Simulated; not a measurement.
**Charge state 0 of O_Si (A centre) in Si (Fd-3m)**

One charge state (0) of a substitutional impurity in Si (Fd-3m), run in a cell of 64 host atoms with 1 Si taken out and 1 O put in.

Method: plane-wave PAW DFT, PBE; relaxation and single points of a defect supercell.

## (1) Set-up

The cell holds 64 atoms: 63 Si and 1 O. Cell: a = 10.940 Å, b = 10.940 Å, c = 10.940 Å, α = 90.0°, β = 90.0°, γ = 90.0°. It derives from Si (space group Fd-3m). Nearest the centre at fractional (0.500, 0.500, 0.500): O57 at 0.00 Å, Si16 at 2.37 Å, Si38 at 2.37 Å, Si23 at 2.37 Å, Si61 at 2.37 Å, Si28 at 3.87 Å, Si19 at 3.87 Å, Si12 at 3.87 Å.

Structure file:

```xyz
64
Lattice="10.9396 0.0000 0.0000 0.0000 10.9396 0.0000 0.0000 0.0000 10.9396" Properties=species:S:1:pos:R:3 pbc="T T T"
Si    0.0000    0.0000    0.0000
Si    0.0000    2.7349    2.7349
Si    2.7349    0.0000    2.7349
Si    2.7349    2.7349    0.0000
Si    1.3674    1.3674    1.3674
Si    1.3674    4.1023    4.1023
Si    4.1023    1.3674    4.1023
Si    4.1023    4.1023    1.3674
Si    0.0000    0.0000    5.4698
Si    0.0000    2.7349    8.2047
Si    2.7349    0.0000    8.2047
Si    2.7349    2.7349    5.4698
Si    1.3674    1.3674    6.8372
Si    1.3674    4.1023    9.5721
Si    4.1023    1.3674    9.5721
Si    4.1023    4.1023    6.8372
Si    0.0000    5.4698    0.0000
Si    0.0000    8.2047    2.7349
Si    2.7349    5.4698    2.7349
Si    2.7349    8.2047    0.0000
Si    1.3674    6.8372    1.3674
Si    1.3674    9.5721    4.1023
Si    4.1023    6.8372    4.1023
Si    4.1023    9.5721    1.3674
Si    0.0000    5.4698    5.4698
Si    0.0000    8.2047    8.2047
Si    2.7349    5.4698    8.2047
Si    2.7349    8.2047    5.4698
Si    1.3674    6.8372    6.8372
Si    1.3674    9.5721    9.5721
Si    4.1023    6.8372    9.5721
Si    4.1023    9.5721    6.8372
Si    5.4698    0.0000    0.0000
Si    5.4698    2.7349    2.7349
Si    8.2047    0.0000    2.7349
Si    8.2047    2.7349    0.0000
Si    6.8372    1.3674    1.3674
Si    6.8372    4.1023    4.1023
Si    9.5721    1.3674    4.1023
Si    9.5721    4.1023    1.3674
Si    5.4698    0.0000    5.4698
Si    5.4698    2.7349    8.2047
Si    8.2047    0.0000    8.2047
Si    8.2047    2.7349    5.4698
Si    6.8372    1.3674    6.8372
Si    6.8372    4.1023    9.5721
Si    9.5721    1.3674    9.5721
Si    9.5721    4.1023    6.8372
Si    5.4698    5.4698    0.0000
Si    5.4698    8.2047    2.7349
Si    8.2047    5.4698    2.7349
Si    8.2047    8.2047    0.0000
Si    6.8372    6.8372    1.3674
Si    6.8372    9.5721    4.1023
Si    9.5721    6.8372    4.1023
Si    9.5721    9.5721    1.3674
O     5.4698    5.4698    5.4698
Si    5.4698    8.2047    8.2047
Si    8.2047    5.4698    8.2047
Si    8.2047    8.2047    5.4698
Si    6.8372    6.8372    6.8372
Si    6.8372    9.5721    9.5721
Si    9.5721    6.8372    9.5721
Si    9.5721    9.5721    6.8372
```

Known beforehand: the electronic dielectric constant, 12.98, and the static one, 12.98, from a response run on this crystal (DFPT, PBE) at that run's own cell.

The cell's shortest repeat is 10.9 Å.

Spin is on, and the cell's moment is fixed at 2 μB.

## (2) Relaxation, PBE

Random displacements of about 0.3 Å break the site symmetry at the start, so that the relaxation can reach a distorted minimum if there is one. Forces are taken at the zone centre alone. The moment is locked at 2 μB to get this spin state; other moments, where tried, are runs of their own.

The input, q0_M2.relax_smeared/input.yaml:

```yaml
crystal:
  lattice:
    - [5.46978413, 0.0, 0.0]
    - [0.0, 5.46978413, 0.0]
    - [0.0, 0.0, 5.46978413]
  atoms:
    - { symbol: Si, position: [0.0, 0.0, 0.0] }
    - { symbol: Si, position: [0.0, 0.5, 0.5] }
    - { symbol: Si, position: [0.5, 0.0, 0.5] }
    - { symbol: Si, position: [0.5, 0.5, 0.0] }
    - { symbol: Si, position: [0.25, 0.25, 0.25] }
    - { symbol: Si, position: [0.25, 0.75, 0.75] }
    - { symbol: Si, position: [0.75, 0.25, 0.75] }
    - { symbol: Si, position: [0.75, 0.75, 0.25] }
  supercell: [2, 2, 2]
  defects: [{ substitution: { at: 56, symbol: O } }]
basis:
  ecutwfc: 420
  xc_grid: 2
hamiltonian:
  xc: pbe
kpoints:
  mp_grid: { grid: [1, 1, 1] }
magnetization:
  spin_polarized: true
  initial_magnetization: 2
  spin_locking: { lock_magnetization: hard }
scf:
  occupations: { method: fermi_dirac, width: 0.01 }
  max_iter: 80
output:
  forces: true
  charged_corrections: { epsilon: 12.98, static_epsilon: 12.98 }
relax:
  f_tol: 0.01
  max_steps: 80
  random_displacement: { amplitude: 0.3, seed: 3810 }
checkpoint:
  write: "../q0_M2.relax_smeared.run"
  compress: false
  write_wavefunctions: true
  write_every: 100000
```

Run with:

```bash
$ dft run input.yaml --threads 4 --pin off --max-ram 9420MiB --backend cpu --events-out ev --progress --plain --runs-dir out
```

Numbers of over 12 decimals in the logs are rounded to 6 here.

The program printed:

```text
[... repeated set-up lines and file paths are left out, and long positions are rounded to six places ...]
Engine: dft, aarch64-unknown-linux-gnu
Pseudopotentials: kind: paw
Pseudopotential: Si, paw, valence charge 4, recommended cutoff 420 eV (normal), Si.paw
Pseudopotential: O, paw, valence charge 6, recommended cutoff 420 eV (normal), O.paw
Functional definition: PBE
  parameter kappa = 0.804
  parameter beta = 0.066725
  exchange = pbe_x(kappa = kappa, mu = beta*pi^2/3)
  correlation = pbe_c(beta = beta)
Crystal: 64 atoms, lattice volume = 1309.184 Å³
Basis set: ecut = 420 eV, 25677 PW (Γ), exchange–correlation on 150×150×150 points (8 copies of the dense FFT grid, shifted against one another)
Bands: 194, of which v1, the nominal top of the filled ones, is band 129 counted from 1 (128 counted from 0)
Symmetry: 1 space group operations
k-points: 1
Non-local potential: Si, projectors of the file, l = 0: 2, l = 1: 2, l = 2: 2
Non-local potential: O, projectors of the file, l = 0: 2, l = 1: 2, l = 2: 1
PAW form: soft (Blöchl's): semilocal exchange-correlation on the pseudo side does not see the compensation charge
PAW one-centre angular grid: Si, 110 points (default); XC on 64 Gauss nodes
PAW one-centre angular grid: O, 110 points (default); XC on 64 Gauss nodes
Initial density: superposition of atomic densities (chi_scale 0.1, normalization cell, long waves kept (reshape's long-wave potential 0.64 eV rms))
Starting moments: Σ|m| = 2 μB on 64 of 64 sites
Initial wavefunctions: pseudopotential atomic-orbital guess
Functional: x = pbe(κ = 0.804, μ = 0.219515), c = pbe(β = 0.066725)
SCF iter   1: F=—  HF=-40613.037423 eV  |F-HF|=—  |Δ(HF+E_count)|=         —  Δρ=4.78e-2 (↑4.78e-2 ↓4.75e-2)  dr2=3.45e2  dr2_m=8.48e-3  M=2.000 μB ∫|m|=2.000 μB  β_m=0.30  ethr=3.10e-3  ⟨swp⟩=6.0  Hψ=1822  notcnv=0  defer=70
preconditioner: auto → Resta (q_TF=auto, 2.081 Å⁻¹)  ε∞=5.5  [insulator: Δε(μ)=0.054 eV  Ē_g=7.793 eV  σ=0.010 eV  W_gap=0.87  n_scr=202 (ndim 8)  ℏωp=16.5 eV  f_vac=0.000  D(μ)=12.23/eV (n_scr^D=56)  ε∞_Penn≈5.5]
spin=Collinear: Resta preconditioning applied to the charge; magnetization (m = ρ↑ − ρ↓) channel mixes plain (no charge-response kernel on spin).
SCF iter   2: F=—  HF=-40593.058631 eV  |F-HF|=—  |Δ(HF+E_count)|=    2.00e1  Δρ=3.00e-2 (↑2.98e-2 ↓3.00e-2)  dr2=4.76e1  dr2_m=1.11e-2  M=2.000 μB ∫|m|=2.003 μB  β_m=0.28  ethr=3.10e-3  ⟨swp⟩=8.0  Hψ=1662  notcnv=0  defer=113
SCF iter   3: F=—  HF=-40585.620599 eV  |F-HF|=—  |Δ(HF+E_count)|=    7.44e0  Δρ=1.65e-2 (↑1.63e-2 ↓1.65e-2)  dr2=1.46e1  dr2_m=6.99e-3  M=2.000 μB ∫|m|=2.011 μB  β_m=0.55  ethr=3.10e-3  ⟨swp⟩=5.5  Hψ=906  notcnv=0  defer=110
SCF iter   4: F=—  HF=-40583.855766 eV  |F-HF|=—  |Δ(HF+E_count)|=    1.76e0  Δρ=1.34e-2 (↑1.27e-2 ↓1.34e-2)  dr2=1.75e1  dr2_m=7.10e-3  M=2.000 μB ∫|m|=2.061 μB  β_m=0.72  ethr=3.10e-3  ⟨swp⟩=5.0  Hψ=863  notcnv=0  defer=109
SCF iter   5: F=—  HF=-40582.747271 eV  |F-HF|=—  |Δ(HF+E_count)|=    1.11e0  Δρ=5.22e-3 (↑4.72e-3 ↓5.22e-3)  dr2=1.68e0  dr2_m=3.06e-3  M=2.000 μB ∫|m|=2.151 μB  β_m=0.60  ethr=3.10e-3  ⟨swp⟩=4.0  Hψ=784  notcnv=0  defer=109
SCF iter   6: F=—  HF=-40582.500850 eV  |F-HF|=—  |Δ(HF+E_count)|=   2.46e-1  Δρ=1.77e-3 (↑1.39e-3 ↓1.77e-3)  dr2=1.71e-1  dr2_m=1.62e-3  M=2.000 μB ∫|m|=2.171 μB  β_m=0.77  ethr=6.51e-4  ⟨swp⟩=4.5  Hψ=761  notcnv=0  defer=104
SCF iter   7: F=—  HF=-40582.494788 eV  |F-HF|=—  |Δ(HF+E_count)|=   6.06e-3  Δρ=6.74e-4 (↑6.74e-4 ↓6.62e-4)  dr2=9.90e-2  dr2_m=2.15e-4  M=2.000 μB ∫|m|=2.191 μB  β_m=0.87  ethr=6.62e-5  ⟨swp⟩=3.5  Hψ=662  notcnv=0  defer=106
SCF iter   8: F=—  HF=-40582.490662 eV  |F-HF|=—  |Δ(HF+E_count)|=   4.13e-3  Δρ=4.41e-4 (↑3.83e-4 ↓4.41e-4)  dr2=2.59e-2  dr2_m=2.81e-5  M=2.000 μB ∫|m|=2.207 μB  β_m=0.77  ethr=3.84e-5  ⟨swp⟩=4.0  Hψ=499  notcnv=0  defer=106
SCF iter   9: F=—  HF=-40582.489162 eV  |F-HF|=—  |Δ(HF+E_count)|=   1.50e-3  Δρ=3.59e-4 (↑3.11e-4 ↓3.59e-4)  dr2=1.09e-2  dr2_m=1.56e-5  M=2.000 μB ∫|m|=2.209 μB  β_m=0.80  ethr=1.00e-5  ⟨swp⟩=3.0  Hψ=322  notcnv=0  defer=106
SCF iter  10: F=—  HF=-40582.488220 eV  |F-HF|=—  |Δ(HF+E_count)|=   9.43e-4  Δρ=1.76e-4 (↑1.45e-4 ↓1.76e-4)  dr2=2.52e-3  dr2_m=6.54e-6  M=2.000 μB ∫|m|=2.208 μB  β_m=0.89  ethr=4.22e-6  ⟨swp⟩=2.0  Hψ=364  notcnv=0  defer=106
SCF iter  11: F=—  HF=-40582.487942 eV  |F-HF|=—  |Δ(HF+E_count)|=   2.78e-4  Δρ=1.74e-5 (↑1.74e-5 ↓1.52e-5)  dr2=5.22e-5  dr2_m=5.53e-7  M=2.000 μB ∫|m|=2.206 μB  β_m=0.84  ethr=9.75e-7  ⟨swp⟩=2.5  Hψ=541  notcnv=0  defer=106
SCF iter  12: F=—  HF=-40582.487322 eV  |F-HF|=—  |Δ(HF+E_count)|=   6.20e-4  Δρ=7.48e-6 (↑7.48e-6 ↓6.58e-6)  dr2=7.98e-6  dr2_m=1.20e-7  M=2.000 μB ∫|m|=2.205 μB  β_m=0.81  ethr=2.03e-8  ⟨swp⟩=3.0  Hψ=538  notcnv=0  defer=106
SCF iter  13: F=—  HF=-40582.487322 eV  |F-HF|=—  |Δ(HF+E_count)|=   3.14e-7  Δρ=3.24e-6 (↑3.24e-6 ↓2.72e-6)  dr2=1.07e-6  dr2_m=1.90e-8  M=2.000 μB ∫|m|=2.205 μB  β_m=0.76  ethr=9.69e-10  ⟨swp⟩=5.0  Hψ=980  notcnv=0
SCF iter  14: F=-40582.487322 eV  HF=-40582.487322 eV  |F-HF|=9.80e-8  |Δ(HF+E_count)|=   7.52e-8  Δρ=1.33e-6 (↑1.09e-6 ↓1.33e-6)  dr2=1.44e-7  dr2_m=2.64e-9  M=2.000 μB ∫|m|=2.205 μB  ethr=4.15e-10  ⟨swp⟩=4.0  Hψ=916  notcnv=0
SCF 1 converged in 14 iterations: F = -40582.487322 eV  dr2 = 1.44e-7
  greatest PAW one-centre occupation: 0.881 electrons in one spin orbital (limit 2), on the O atom at site 56 (counted from 0), in its partial waves of l = 0
relax step   1: F+E_penalty+E_count = -40582.48732187 eV  Δ(F+E_penalty+E_count) = +0.000e0 eV  max|allowed force component| = 8.493e0 eV/Å  Δτ_max = 0.0000 Å  (14 SCF iters, dr2 threshold 2.50e-6 eV, accepted)
[... the SCF cycles and remarks between the steps are left out from here to the last step ...]
relax step   2: F+E_penalty+E_count = -40606.32661181 eV  Δ(F+E_penalty+E_count) = -2.384e1 eV  max|allowed force component| = 3.031e0 eV/Å  Δτ_max = 0.1946 Å  (8 SCF iters, dr2 threshold 1.00e-4 eV, accepted)
relax step   3: F+E_penalty+E_count = -40614.07725551 eV  Δ(F+E_penalty+E_count) = -7.751e0 eV  max|allowed force component| = 1.334e0 eV/Å  Δτ_max = 0.1948 Å  (9 SCF iters, dr2 threshold 1.00e-4 eV, accepted)
relax step   4: F+E_penalty+E_count = -40614.96253810 eV  Δ(F+E_penalty+E_count) = -8.853e-1 eV  max|allowed force component| = 1.085e0 eV/Å  Δτ_max = 0.1605 Å  (8 SCF iters, dr2 threshold 1.00e-4 eV, accepted)
relax step   5: F+E_penalty+E_count = -40615.23293561 eV  Δ(F+E_penalty+E_count) = -2.704e-1 eV  max|allowed force component| = 7.921e-1 eV/Å  Δτ_max = 0.2000 Å  (7 SCF iters, dr2 threshold 1.00e-4 eV, accepted)
relax step   6: F+E_penalty+E_count = -40615.35809694 eV  Δ(F+E_penalty+E_count) = -1.252e-1 eV  max|allowed force component| = 9.143e-1 eV/Å  Δτ_max = 0.1999 Å  (6 SCF iters, dr2 threshold 1.00e-4 eV, accepted)
relax step   7: F+E_penalty+E_count = -40615.42692978 eV  Δ(F+E_penalty+E_count) = -6.883e-2 eV  max|allowed force component| = 9.819e-2 eV/Å  Δτ_max = 0.0793 Å  (7 SCF iters, dr2 threshold 1.00e-4 eV, accepted)
relax step   8: F+E_penalty+E_count = -40615.42662147 eV  Δ(F+E_penalty+E_count) = +3.083e-4 eV  max|allowed force component| = 8.800e-2 eV/Å  Δτ_max = 0.0987 Å  (9 SCF iters, dr2 threshold 6.03e-7 eV, rejected (line search))
relax step   9: F+E_penalty+E_count = -40615.43360946 eV  Δ(F+E_penalty+E_count) = -6.680e-3 eV  max|allowed force component| = 2.538e-2 eV/Å  Δτ_max = 0.0494 Å  (9 SCF iters, accepted)
SCF iter   1: F=—  HF=-40615.435150 eV  |F-HF|=—  |Δ(HF+E_count)|=         —  Δρ=1.86e-4 (↑1.69e-4 ↓1.86e-4)  dr2=2.01e-3  dr2_m=2.32e-5  M=2.000 μB ∫|m|=2.195 μB  β_m=0.30  ethr=6.20e-6  ⟨swp⟩=5.0  Hψ=950  notcnv=0  defer=101
SCF iter   2: F=—  HF=-40615.434960 eV  |F-HF|=—  |Δ(HF+E_count)|=   1.90e-4  Δρ=1.27e-4 (↑1.11e-4 ↓1.27e-4)  dr2=6.54e-4  dr2_m=1.19e-5  M=2.000 μB ∫|m|=2.195 μB  β_m=0.51  ethr=7.79e-7  ⟨swp⟩=2.0  Hψ=521  notcnv=0  defer=101
SCF iter   3: F=—  HF=-40615.434855 eV  |F-HF|=—  |Δ(HF+E_count)|=   1.05e-4  Δρ=3.94e-5 (↑3.43e-5 ↓3.94e-5)  dr2=4.95e-5  dr2_m=1.50e-6  M=2.000 μB ∫|m|=2.195 μB  β_m=0.56  ethr=2.54e-7  ⟨swp⟩=2.0  Hψ=544  notcnv=0  defer=101
SCF iter   4: F=—  HF=-40615.434198 eV  |F-HF|=—  |Δ(HF+E_count)|=   6.57e-4  Δρ=1.45e-5 (↑1.26e-5 ↓1.45e-5)  dr2=6.46e-6  dr2_m=2.62e-7  M=2.000 μB ∫|m|=2.195 μB  β_m=0.59  ethr=1.92e-8  ⟨swp⟩=2.0  Hψ=545  notcnv=0  defer=101
SCF iter   5: F=—  HF=-40615.434199 eV  |F-HF|=—  |Δ(HF+E_count)|=   7.93e-7  Δρ=4.03e-6 (↑3.61e-6 ↓4.03e-6)  dr2=6.93e-7  dr2_m=4.19e-8  M=2.000 μB ∫|m|=2.196 μB  β_m=0.66  ethr=2.50e-9  ⟨swp⟩=2.0  Hψ=544  notcnv=0  defer=101
iter 6 did not close the SCF: its close was put off for a magnetic moment that had not settled (scf_convergence_deferred on its scf_iter line)
SCF iter   6: F=-40615.434199 eV  HF=-40615.434199 eV  |F-HF|=6.14e-8  |Δ(HF+E_count)|=   3.00e-7  Δρ=1.49e-6 (↑1.39e-6 ↓1.49e-6)  dr2=7.57e-8  dr2_m=8.22e-9  M=2.000 μB ∫|m|=2.196 μB  β_m=0.83  ethr=3.88e-11  ⟨swp⟩=5.0  Hψ=1172  notcnv=0
iter 7 did not close the SCF: its close was put off for a magnetic moment that had not settled (scf_convergence_deferred on its scf_iter line)
SCF iter   7: F=-40615.434199 eV  HF=-40615.434199 eV  |F-HF|=3.32e-9  |Δ(HF+E_count)|=   8.91e-8  Δρ=4.25e-7 (↑4.07e-7 ↓4.25e-7)  dr2=8.50e-9  dr2_m=8.97e-10  M=2.000 μB ∫|m|=2.196 μB  β_m=0.91  ethr=2.93e-11  ⟨swp⟩=2.0  Hψ=1017  notcnv=0
SCF iter   8: F=-40615.434199 eV  HF=-40615.434199 eV  |F-HF|=1.82e-10  |Δ(HF+E_count)|=   8.77e-9  Δρ=1.57e-7 (↑1.57e-7 ↓1.12e-7)  dr2=1.19e-9  dr2_m=1.29e-10  M=2.000 μB ∫|m|=2.196 μB  ethr=3.29e-12  ⟨swp⟩=1.0  Hψ=949  notcnv=0
SCF 10 converged in 8 iterations: F = -40615.434199 eV  dr2 = 1.19e-9
relax step  10: F+E_penalty+E_count = -40615.43419940 eV  Δ(F+E_penalty+E_count) = -5.899e-4 eV  max|allowed force component| = 4.049e-3 eV/Å  Δτ_max = 0.0141 Å  (8 SCF iters, accepted)
NSCF: frozen V_eff on 1 k-points
the band table was solved once a step of the walk had ended and its energy, with any forces and stress, was formed, with the checks that follow a solve (2157 applications of the Hamiltonian). They found nothing against the state; [...]
SCF converged after 8 iterations
Stability checked in part: among states of this total moment the steps that led to this state did not find it unstable. No probe was made; neither looks for a lower state of another moment (fixed_total_moment; see scf.lower_state_search)
Magnetization: 2.0000 μB (130.0000 up, 128.0000 down)
Absolute magnetization: 2.2012 μB (∫|ρ↑−ρ↓|, with the PAW one-centre terms)
Spin contamination: 0.0134 ħ² per cell (⟨S²⟩ above its minimum at these occupations)
Per-site moments (μB) at R_I (Å): [(0.00579261, 0.976531), (0.011617, 0.974230), (0.00761258, 0.975577), [... 61 left out ...]
Free energy (F): -40615.434199 eV
Harris-Foulkes:  -40615.434199 eV  (|F-HF|=1.82e-10)
Internal energy: -40615.434099 eV  (E = F + TS)
E sigma→0 (E₀):  -40615.434149 eV
Entropy (-TS):   -0.000101 eV (-0.002 meV/atom)
Fermi energy:    6.226176 (↑ 6.580902, ↓ 5.891573) eV
--- Per-component energies (eV) ---
  E_band       = 218.857101
  E_kinetic    = 2711.527806
  E_local      = -2422.718311  (includes V_loc(G=0)·N_el)
  E_nonlocal   = 1672.586368
  E_hartree    = 737.844154
  E_xc         = -3539.752248
  E_vxc        = -3025.140734  (∫ρ·V_xc dr)
  E_paw        = -32464.350718  (= ΣΔE_a)
  E_vpaw       = -193.089224  (= ΣTr[D̂ρ^β])
  E_aug_tail   = 0.002856  (compensation charges beyond the density's cutoff)
  E_ewald      = -7310.574005
  E_smearing   = -0.000101  (= −TS)
  E_closure    = 0.000000  (closes the sum)
  Σ components = -40615.434199   (vs F -40615.434199, Δ=0.00e0)
--- Forces (eV/Å), atoms counted from 1 ---
  atom   1  Si    -0.00121444     0.00095884     0.00016361
  atom   2  Si     0.00000134     0.00101371     0.00277862
  [... 9 atoms left out ...]
  atom  12  Si     0.00080402    -0.00077554     0.00184067
  [... 3 atoms left out ...]
  atom  16  Si     0.00300422    -0.00067051     0.00087745
  [... 2 atoms left out ...]
  atom  19  Si    -0.00289120    -0.00172359     0.00010169
  [... 3 atoms left out ...]
  atom  23  Si     0.00404879     0.00048427    -0.00076646
  [... 4 atoms left out ...]
  atom  28  Si    -0.00192336     0.00121494     0.00075936
  [... 9 atoms left out ...]
  atom  38  Si    -0.00045361    -0.00080404     0.00120155
  [... 3 atoms left out ...]
  atom  42  Si    -0.00104832     0.00059266    -0.00067295
  [... 1 atom left out ...]
  atom  44  Si     0.00115068    -0.00181033     0.00024134
  [... 12 atoms left out ...]
  atom  57  O     -0.00394606     0.00091619    -0.00079503
  [... 3 atoms left out ...]
  atom  61  Si    -0.00003034    -0.00020972     0.00248902
  [... 3 atoms left out ...]
  max |Σ_I F_I| component: 1.38e-5 eV/Å
--- Band table (eV) ---
  k-point 0 ↑: bands = ["-14.1873", "-5.8302", "-4.8851", "-4.8263", [... 186 left out ...] "10.6457", "10.6532", "10.6535", "10.6706"]
  k-point 0 ↓: bands = ["-14.1771", "-5.8039", "-4.8637", "-4.8013", [... 186 left out ...] "10.6650", "10.6679", "10.6787", "10.6858"]
--- Relaxed structure (10 steps of the walk, 9 accepted, 0 SCFs on fresh bases) ---
  F+E_penalty+E_count = -40615.43419940 eV   max|allowed force component| = 4.049e-3 eV/Å
  atoms:
    - { symbol: Si, position: [0.001601, 0.001343, -0.001240] }
    - { symbol: Si, position: [-0.000938, 0.248609, 0.246056] }
    [... 9 atoms left out ...]
    - { symbol: Si, position: [0.249769, 0.251263, 0.496190] }
    [... 3 atoms left out ...]
    - { symbol: Si, position: [0.367305, 0.395340, 0.604807] }
    [... 2 atoms left out ...]
    - { symbol: Si, position: [0.249876, 0.498820, 0.248721] }
    [... 3 atoms left out ...]
    - { symbol: Si, position: [0.367424, 0.607236, 0.392913] }
    [... 4 atoms left out ...]
    - { symbol: Si, position: [0.249880, 0.751404, 0.501348] }
    [... 9 atoms left out ...]
    - { symbol: Si, position: [0.633638, 0.374683, 0.371965] }
    [... 3 atoms left out ...]
    - { symbol: Si, position: [0.500051, 0.265005, 0.735146] }
    [... 1 atom left out ...]
    - { symbol: Si, position: [0.754081, 0.251638, 0.497222] }
    [... 12 atoms left out ...]
    - { symbol: O, position: [0.409136, 0.501170, 0.498763] }
    [... 3 atoms left out ...]
    - { symbol: Si, position: [0.633467, 0.627860, 0.625125] }
    [... 3 atoms left out ...]
```

It took 2.4 min on 4 threads of Arm Neoverse V2, shared host; peak memory 1.7 GiB; 9 min of CPU time.

The steps of the relaxation:

```
step  energy less that of the first step (eV)  largest force component (eV/Å)
   1                                   0.0000                          8.4926
   2                                 -23.8393                          3.0313
   3                                 -31.5899                          1.3338
   4                                 -32.4752                          1.0854
   5                                 -32.7456                          0.7921
   6                                 -32.8708                          0.9143
   7                                 -32.9396                          0.0982
   8                                 -32.9393                          0.0880
   9                                 -32.9463                          0.0254
  10                                 -32.9469                          0.0040
```

Relaxation step 8 was tried and not accepted.

The atoms that moved most (Å, from the sites as typed, ahead of the random displacement, the mean shift of all atoms taken out):

```
atom      dx      dy      dz  length
 O57  -0.997  -0.002   0.000   0.997
Si23  -0.086  -0.209   0.209   0.308
Si16  -0.088   0.208  -0.207   0.306
Si50  -0.003  -0.149   0.150   0.212
Si42  -0.003   0.149  -0.149   0.211
Si24   0.049  -0.068   0.068   0.108
Si15   0.049   0.067  -0.067   0.107
Si38   0.091  -0.018  -0.020   0.095
```

The largest force component ends at 0.0040 eV/Å, within the tolerance of 0.01 eV/Å. The energy fell by 32.95 eV, counted from the randomly displaced start.

Neighbours of O57 at the end:

```
atom  distance (Å)
Si23         1.702
Si16         1.702
Si61         3.139
Si38         3.142
Si12         3.243
Si19         3.243
Si27         3.244
Si28         3.245
```

Among the atoms that came to bonding distance: Si16–O57 1.70 Å (from 2.37); Si23–O57 1.70 Å (from 2.37).

[end of part 1 of 2]

[Logs are printed without paths, hosts, clocks, repeated set-up lines and the standing remarks that a program may print on its own settings, such as how far it seeks lower states.]

[Hosts, paths, dates, database ids (printed as entryN), source tags and the programs' standing remarks are cut or masked in the printed files.]

[A defect's name tells the site on which it was built; relaxed atoms can leave that site.]

[For some hosts the program warned that the k-mesh of the response run may be too coarse for force constants and the static dielectric constant; such warnings are not shown here.]
